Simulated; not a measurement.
# Cost against accuracy in the optics of MgBr2 (model structure)

Aim: to see which settings the spectrum of MgBr2 (model structure) depends on, and what each costs. The cell was made here by substitution or stacking, whether or not such a phase is known.

Calculated with an electronic-structure code; DFT, PBE, plane-wave PAW, default files, scalar-relativistic, independent-particle optical response without local fields.

### 1. Set-up

The cell holds 3 atoms: 2 Br and 1 Mg. Its edges and angles: a = 3.893 Å, b = 3.893 Å, c = 29.846 Å, α = 90.0°, β = 90.0°, γ = 60.0°. All Mn replaced by Mg in a single layer of MnBr2. Vacuum lies along c. The height across the vacuum is the one that the program set for its solve, not the one typed.

### 2. Relaxation

The structure was built or cut out here, so it is relaxed before any spectrum is computed.

This step: DFT, PBE, plane-wave PAW, default files, scalar-relativistic, relaxation.

File input.yaml:

```yaml
crystal:
  lattice:
    - [3.89290179, 0.0, 0.0]
    - [1.94645089, 3.37135184, 0.0]
    - [0.0, 0.0, 19.00877751]
  atoms:
    - { symbol: Br, position: [0.66666667, 0.66666667, 0.42048234] }
    - { symbol: Br, position: [0.33333333, 0.33333333, 0.57951766] }
    - { symbol: Mg, position: [0.0, 0.0, 0.5] }
  periodic: [true, true, false]
kpoints:
  mp_grid: { grid: [8, 8, 1] }
scf:
  occupations: { method: fermi_dirac, width: 0.05 }
hamiltonian:
  xc: pbe
  pseudopotentials: { kind: paw }
output:
  forces: true
  stress: true
relax:
  f_tol: 0.02
  max_steps: 50
  cell: {}
```

Command:

```console
> dft run input.yaml --threads 4 --pin off --max-ram 8192MiB --backend cpu --events-out ev --progress --plain --runs-dir out
```

Numbers of over 12 decimals in the logs are rounded to 6 here.

The log of the run:

```text
[...]
F+E_penalty+E_count = -7494.68650158 eV   max|allowed force component| = 2.022e-3 eV/Å   (the final SCF, on the basis selected at the relaxed cell)
  cell:  # Å, volume = 389.9488 Å³
    - [3.884136, 2.8802512643980797e-9, 0]
    - [1.942068, 3.363761, 0]
    - [0, 0, 29.846134]
  atoms:
    - { symbol: Br, position: [0.666667, 0.666667, 0.267955] }
    - { symbol: Br, position: [0.333333, 0.333333, 0.368937] }
    - { symbol: Mg, position: [0, 0, 0.318446] }
[key lines of the parts left out:]
SCF converged after 6 iterations
Free energy (F): -7494.686502 eV
Fermi energy:    -4.998268 eV
P = ½ c Tr σ = -0.0255 N/m
```

The job ended after 5.7 s (4 threads of Intel Xeon Platinum 8259CL at 2.50GHz (Skylake/Cascade Lake), shared host; peak memory 0.65 GiB).

With the open boundary the program solves in a cell lengthened to 29.8 Å along the normal; volumes below are of that cell.

The steps of the relaxation:

```csv
step,energy less that of the first step (eV),largest force component (eV/Å),volume (Å³)
1,0.0000,0.0451,391.71
2,-0.0002,0.0396,391.09
3,-0.0006,0.0020,390.53
4,-0.0006,0.0020,389.95
5*,-0.0006,0.0020,389.95
```

Relaxation steps marked * repeat the geometry before them on a plane-wave basis chosen anew for their cell, so energy and pressure can jump there.

The run keeps the 12 symmetry operations that it works with, so distortions that break them were not tested.

```csv
cell as run,before,after,change
a (Å),3.893,3.884,-0.2 %
b (Å),3.893,3.884,-0.2 %
```

The relaxed structure:

```xyz
3
Lattice="3.8841 0.0000 0.0000 1.9421 3.3638 0.0000 0.0000 0.0000 29.8461" Properties=species:S:1:pos:R:3
Br    3.8841    2.2425    7.9974
Br    1.9421    1.1213   11.0114
Mg    0.0000    0.0000    9.5044
```

The relaxation ends with a largest force component of 0.0020 eV/Å.

### 3. Spectrum

With the density converged, the vertical transitions are summed over the zone.

This step: DFT, PBE, plane-wave PAW, default files, scalar-relativistic, independent-particle optical response without local fields.

File input.yaml:

```yaml
crystal:
  lattice:
    - [3.8841361295, 2.9e-09, 0.0]
    - [1.9420680623, 3.3637605614, 0.0]
    - [0.0, 0.0, 18.01]
  atoms:
    - { symbol: Br, position: [0.6666666667, 0.6666666667, 0.4163261602] }
    - { symbol: Br, position: [0.3333333333, 0.3333333333, 0.5836738398] }
    - { symbol: Mg, position: [0.0, 0.0, 0.5] }
kpoints:
  mp_grid: { grid: [8, 8, 1] }
scf:
  occupations: { method: fixed }
hamiltonian:
  xc: pbe
  pseudopotentials: { kind: paw }
output:
  optics:
    e_range: [0, 20]
    de: 0.05
    sigma: 0.15
    nscf_kmesh: { grid: [15, 15, 1] }
    bands: { spectra_wanted_up_to: 20 }
```

The log of the run:

```text
[...]
Crystal: 3 atoms, lattice volume = 235.306 Å³
Basis set: ecut = 420 eV, 4693 PW (Γ)
Bands: 16, of which v1, the nominal top of the filled ones, is band 12 counted from 1 (11 counted from 0)
[...]
k-points: 10 of 64
[...]
SCF 1 converged in 8 iterations: F = -7494.686542 eV  dr2 = 1.06e-12
[...]
SCF converged after 8 iterations
Free energy (F): -7494.686542 eV
[...]
Fermi energy:    -4.053274 eV
[...]
(head of the table of spectra)
# eps_inf(xx yy zz) = 1.990711 1.990711 1.896932
# eps_inf_bands = all
# eps_inf_summed_bands(xx yy zz) = 1.984810 1.984810 1.891051
# eps_inf_completed(xx yy zz) = 1.990711 1.990711 1.896932
# k_sum = mesh_cells
# eps2_relative_error = 0.0005
# eps_inf_relative_error = 0.0041
# f_sum_n_eff(xx yy zz) = 16.315374 16.315374 16.315763 of n_electrons = 24.000000
# f_sum_n_eff_momentum_only(xx yy zz) = 15.830596 15.830596 15.872310
# n_bands = 79
# n_bands_set_by = photon_energy
# valid_up_to_ev = 26.586273
# evaluated_top_ev = 104.950000
# all_electron_strengths = true
# band_completion = completed
# lanczos_steps = 5
# wanted_up_to_ev = 20.000000
# change_inside_cells = 0.0003 (estimated)
```

Elapsed: 19 s, on 4 threads; peak memory 1.4 GiB.

This step gave:

```
static polarisability along x                         : 1.420 Å
onset (0.5 % absorbance, or the direct gap if higher) : 4.765 eV
strongest absorbance peak                             : 9.899 eV
peak absorbance                                       : 18.76 %
least direct gap on the mesh                          : 4.765 eV
bands summed                                          : 79
spectra valid up to                                   : 26.59 eV
program's estimate of the k-sum error in Im epsilon   : 0.05 %
electrons in the f-sum                                : 16.32
```

Absorbance of the free sheet, E ∥ x or y against photon energy; read off at these points:

photon energy (eV), absorbance of the free sheet, E ∥ x or y (%) and a bar:
```
     4.00        0.0 
     4.50        0.0 
     5.00        2.4 ####
     5.50        2.4 ####
     6.00        2.9 #####
     6.50        9.5 ###############
     7.00       15.4 #########################
     7.20       17.6 ############################
     7.50       13.4 #####################
     8.00       12.6 ####################
     8.10       13.2 #####################
     8.50       14.3 #######################
     8.60       15.8 #########################
     9.00       15.0 ########################
     9.15       16.4 ##########################
     9.50       14.0 ######################
     9.90       18.8 ##############################
    10.00       18.1 #############################
    10.50        9.8 ################
    11.00        6.7 ###########
    11.50        6.9 ###########
    12.00        6.9 ###########
    12.50        6.3 ##########
    13.00        5.7 #########
    13.50        4.5 #######
    14.00        3.2 #####
    14.50        2.7 ####
    15.00        3.6 ######
    15.50        3.4 #####
    16.00        2.8 ####
    16.50        2.9 #####
    17.00        3.0 #####
    17.50        3.7 ######
    18.00        2.6 ####
    18.50        2.4 ####
    19.00        2.4 ####
    19.50        3.1 #####
    20.00        2.8 ####
```

The most distinct maxima of the absorbance of the free sheet, E ∥ x or y lie at 7.20, 8.60, 9.15 and 9.90 eV, the highest at 9.9 eV. 

### 4. Settings drawn wide

A run with unusual but legal settings.

Edit input.yaml of step 3 so:

```diff
@@ -13,2 +13,3 @@
   occupations: { method: fixed }
+  mixing: { algorithm: msr1, beta: 0.2, ndim: 2 }
 hamiltonian:
```

The log of the run:

```text
[...]
Crystal: 3 atoms, lattice volume = 235.306 Å³
Basis set: ecut = 420 eV, 4693 PW (Γ)
Bands: 16, of which v1, the nominal top of the filled ones, is band 12 counted from 1 (11 counted from 0)
[...]
k-points: 10 of 64
[...]
SCF 1 converged in 9 iterations: F = -7494.686542 eV  dr2 = 7.86e-12
[...]
SCF converged after 9 iterations
Free energy (F): -7494.686542 eV
[...]
Fermi energy:    -4.053274 eV
[...]
(head of the table of spectra)
# eps_inf(xx yy zz) = 1.990711 1.990711 1.896932
# eps_inf_bands = all
# eps_inf_summed_bands(xx yy zz) = 1.984810 1.984810 1.891051
# eps_inf_completed(xx yy zz) = 1.990711 1.990711 1.896932
# k_sum = mesh_cells
# eps2_relative_error = 0.0005
# eps_inf_relative_error = 0.0041
# f_sum_n_eff(xx yy zz) = 16.315376 16.315376 16.315765 of n_electrons = 24.000000
# f_sum_n_eff_momentum_only(xx yy zz) = 15.830598 15.830598 15.872311
# n_bands = 79
# n_bands_set_by = photon_energy
# valid_up_to_ev = 26.586281
# evaluated_top_ev = 104.950000
# all_electron_strengths = true
# band_completion = completed
# lanczos_steps = 5
# wanted_up_to_ev = 20.000000
# change_inside_cells = 0.0003 (estimated)
```

Elapsed: 19 s, on 4 threads; peak memory 1.4 GiB.

The absorbance of the free sheet has structure finer than the step of the table below, so its rows give means over 1 eV, whole bins alone (the curve runs from 0 to 20 eV). Peaks (eV: height): base run 7.2: 17.6, 8.6: 15.8, 9.2: 16.4, 9.9: 18.8; settings drawn wide 7.2: 17.6, 8.6: 15.8, 9.2: 16.4, 9.9: 18.8.

The runs together. Absorbance of the free sheet against photon energy; means over each step:

```csv
photon energy (eV),base run (%),settings drawn wide (%)
4,6.2e-4,6.2e-4
5,1.77,1.77
6,3.63,3.63
7,15.0,15.0
8,12.0,12.0
9,14.8,14.8
10,15.5,15.5
11,7.12,7.12
12,6.72,6.72
13,5.79,5.79
14,3.34,3.34
15,3.34,3.34
16,2.89,2.89
17,3.30,3.30
18,2.76,2.76
19,2.76,2.76
```

The static polarisability stays at 1.42 Å, the least direct gap stays at 4.76 eV, the onset stays at 4.76 eV and the strongest peak stays at 9.90 eV, at about the same cost.

### 5. Spin-orbit coupling

Does spin-orbit coupling matter here? It needs spinor wave functions, so it costs several times more.

This step: DFT, PBE, plane-wave PAW, default files, with spin-orbit coupling, independent-particle optical response without local fields.

Edit input.yaml of step 4 so:

```diff
@@ -13,6 +13,8 @@
   occupations: { method: fixed }
-  mixing: { algorithm: msr1, beta: 0.2, ndim: 2 }
 hamiltonian:
   xc: pbe
-  pseudopotentials: { kind: paw }
+  pseudopotentials: { kind: paw_fr }
+magnetization:
+  noncollinear: true
+  spin_orbit: true
 output:
```

The log of the run:

```text
[...]
Crystal: 3 atoms, lattice volume = 235.306 Å³
Basis set: ecut = 420 eV, 4693 PW (Γ)
Bands: 32, of which v1, the nominal top of the filled ones, is band 24 counted from 1 (23 counted from 0)
[...]
k-points: 10 of 64
[...]
SCF 1 converged in 10 iterations: F = -7495.443620 eV  dr2 = 7.21e-14
[...]
SCF converged after 10 iterations
Magnetization: |M| = 0.0000 μB,  M = (+0.0000, +0.0000, +0.0000) μB
[...]
Free energy (F): -7495.443620 eV
[...]
Fermi energy:    -3.875818 eV
[...]
(head of the table of spectra)
# eps_inf(xx yy zz) = 1.992606 1.992606 1.897863
# eps_inf_bands = all
# eps_inf_summed_bands(xx yy zz) = 1.986769 1.986769 1.892049
# eps_inf_completed(xx yy zz) = 1.992606 1.992606 1.897863
# k_sum = mesh_cells
# eps2_relative_error = 0.0094
# eps_inf_relative_error = 0.0041
# f_sum_n_eff(xx yy zz) = 16.332422 16.332422 16.331727 of n_electrons = 24.000000
# f_sum_n_eff_momentum_only(xx yy zz) = 15.839503 15.839503 15.879959
# n_bands = 159
# n_bands_set_by = photon_energy
# valid_up_to_ev = 26.724270
# evaluated_top_ev = 105.150000
# all_electron_strengths = true
# band_completion = completed
# lanczos_steps = 5
# wanted_up_to_ev = 20.000000
# change_inside_cells = 0.0003 (estimated)
```

It took 2.2 min on 4 threads; peak memory 2.4 GiB.

This step gave:

| Quantity | Value |
| --- | --- |
| static polarisability along x | 1.423 Å |
| onset (0.5 % absorbance, or the direct gap if higher) | 4.589 eV |
| strongest absorbance peak | 9.891 eV |
| peak absorbance | 18.18 % |
| least direct gap on the mesh | 4.589 eV |
| bands summed | 159 |
| spectra valid up to | 26.72 eV |
| program's estimate of the k-sum error in Im epsilon | 0.94 % |
| electrons in the f-sum | 16.33 |

The runs together. Absorbance of the free sheet against photon energy; read off at these points:

```
photon energy (eV)  base run (%)  spin-orbit coupling (%)
              4.00             0                        0
              4.50        0.0158                    0.285
              5.00          2.40                     2.06
              5.50          2.35                     2.35
              6.00          2.91                     3.20
              6.50          9.50                     9.20
              7.00          15.4                     16.1
              7.20          17.6                     15.7
              7.50          13.4                     13.7
              8.00          12.6                     11.8
              8.10          13.2                     12.8
              8.50          14.3                     14.3
              8.60          15.8                     15.1
              9.00          15.0                     15.1
              9.15          16.4                     14.6
              9.50          14.0                     14.9
              9.90          18.8                     18.2
             10.00          18.1                     17.5
             10.50          9.83                     9.78
             11.00          6.70                     7.04
             11.50          6.90                     6.77
             12.00          6.90                     6.64
             12.50          6.34                     6.97
             13.00          5.72                     5.40
             13.50          4.50                     4.38
             14.00          3.17                     3.23
             14.50          2.69                     2.79
             15.00          3.60                     3.53
             15.50          3.42                     3.49
             16.00          2.78                     2.91
             16.50          2.92                     2.90
             17.00          3.04                     3.02
             17.50          3.73                     3.77
             18.00          2.62                     2.60
             18.50          2.35                     2.36
             19.00          2.44                     2.52
             19.50          3.08                     3.21
             20.00          2.76                     2.73
```

The static polarisability stays at 1.42 Å, the least direct gap goes from 4.76 to 4.59 eV, the onset goes from 4.76 to 4.59 eV and the strongest peak hardly moves (9.899 to 9.891 eV), at 7.2 times the base run's time.

### 6. A changed input

In this try the input is made faulty on purpose, to show what that does.

This step: DFT, PBE, plane-wave PAW, default files, scalar-relativistic, independent-particle optical response without local fields.

input.yaml, the sections that differ from step 5:

```yaml
scf:
  occupations: { method: fixed }
  n_extra_bands: 1
  max_iter: 60
hamiltonian:
  xc: pbe
  pseudopotentials: { kind: paw }
output:
  optics:
    e_range: [0, 20]
    de: 0.05
    sigma: 0.15
    nscf_kmesh: { grid: [15, 15, 1] }
    bands: scf
# crystal, kpoints: as in step 5
# magnetization: removed
```

The log of the run:

```text
[...]
Crystal: 3 atoms, lattice volume = 235.306 Å³
Basis set: ecut = 420 eV, 4693 PW (Γ)
Bands: 13, of which v1, the nominal top of the filled ones, is band 12 counted from 1 (11 counted from 0)
Symmetry: 12 space group operations
[...]
k-points: 10 of 64
[...]
SCF iter   1: F=—  HF=-7494.686983 eV  |F-HF|=—  |Δ(HF+E_count)|=         —  Δρ=4.37e-4  dr2=5.00e-4  ethr=1.77e-3  ⟨swp⟩=5.7  Hψ=742  notcnv=0
[...]
SCF iter   8: F=-7494.686542 eV  HF=-7494.686542 eV  |F-HF|=4.55e-12  |Δ(HF+E_count)|=  2.80e-10  Δρ=3.47e-8  dr2=2.24e-12  ethr=1.00e-12  ⟨swp⟩=3.0  Hψ=370  notcnv=0
SCF 1 converged in 8 iterations: F = -7494.686542 eV  dr2 = 2.24e-12
[...]
NSCF: frozen V_eff on 27 k-points
[...]
SCF converged after 8 iterations
Free energy (F): -7494.686542 eV
[...]
Internal energy: -7494.686542 eV  (E = F + TS)
E sigma→0 (E₀):  -7494.686542 eV
Fermi energy:    -4.053275 eV
[...]
--- Band table (eV; the first three rows and the last of 10) ---
  k-point 0: bands = [... 8 lower, -4.3680, -4.3680, -4.0533, -4.0533, 0.7113]
  k-point 1: bands = [... 8 lower, -4.5064, -4.4822, -4.3179, -4.0947, 1.2489]
  k-point 2: bands = [... 8 lower, -5.1127, -4.7816, -4.3410, -4.2266, 1.9472]
  k-point 9: bands = [... 8 lower, -6.0714, -5.5012, -4.6848, -4.5198, 2.2293]
```

Wall time 5.3 s (4 threads); peak memory 0.67 GiB; 18 s of CPU time.

The run finished. A setting was moved off its sound value on purpose, so it serves as a test and not as the result.

The fault put into the input: too few empty bands for the window (output.optics.bands = "scf" and scf.n_extra_bands = 1).

The cure is to go back to the base run's input.

The static polarisability goes from 1.42 to 0.427 Å and the least direct gap stays at 4.76 eV, in 29 % of the base run's time.

The runs together. Absorbance of the free sheet against photon energy; read off at these points:

```
photon energy (eV)  sound run (%)  this run (%)
              4.00              0             0
              4.50         0.0158             -
              5.00           2.40             -
              5.50           2.35             -
              6.00           2.91             -
              6.50           9.50             -
              7.00           15.4             -
              7.20           17.6             -
              7.50           13.4             -
              8.00           12.6             -
              8.10           13.2             -
              8.50           14.3             -
              8.60           15.8             -
              9.00           15.0             -
              9.15           16.4             -
              9.50           14.0             -
              9.90           18.8             -
             10.00           18.1             -
             10.50           9.83             -
             11.00           6.70             -
             11.50           6.90             -
             12.00           6.90             -
             12.50           6.34             -
             13.00           5.72             -
             13.50           4.50             -
             14.00           3.17             -
             14.50           2.69             -
             15.00           3.60             -
             15.50           3.42             -
             16.00           2.78             -
             16.50           2.92             -
             17.00           3.04             -
             17.50           3.73             -
             18.00           2.62             -
             18.50           2.35             -
             19.00           2.44             -
             19.50           3.08             -
             20.00           2.76             -
```

[end of part 1 of 2]

[Logs are printed without paths, hosts, clocks, repeated set-up lines and the standing remarks that a program may print on its own settings, such as how far it seeks lower states.]

[Hosts, paths, dates, database ids (printed as entryN), source tags and the programs' standing remarks are cut or masked in the printed files.]
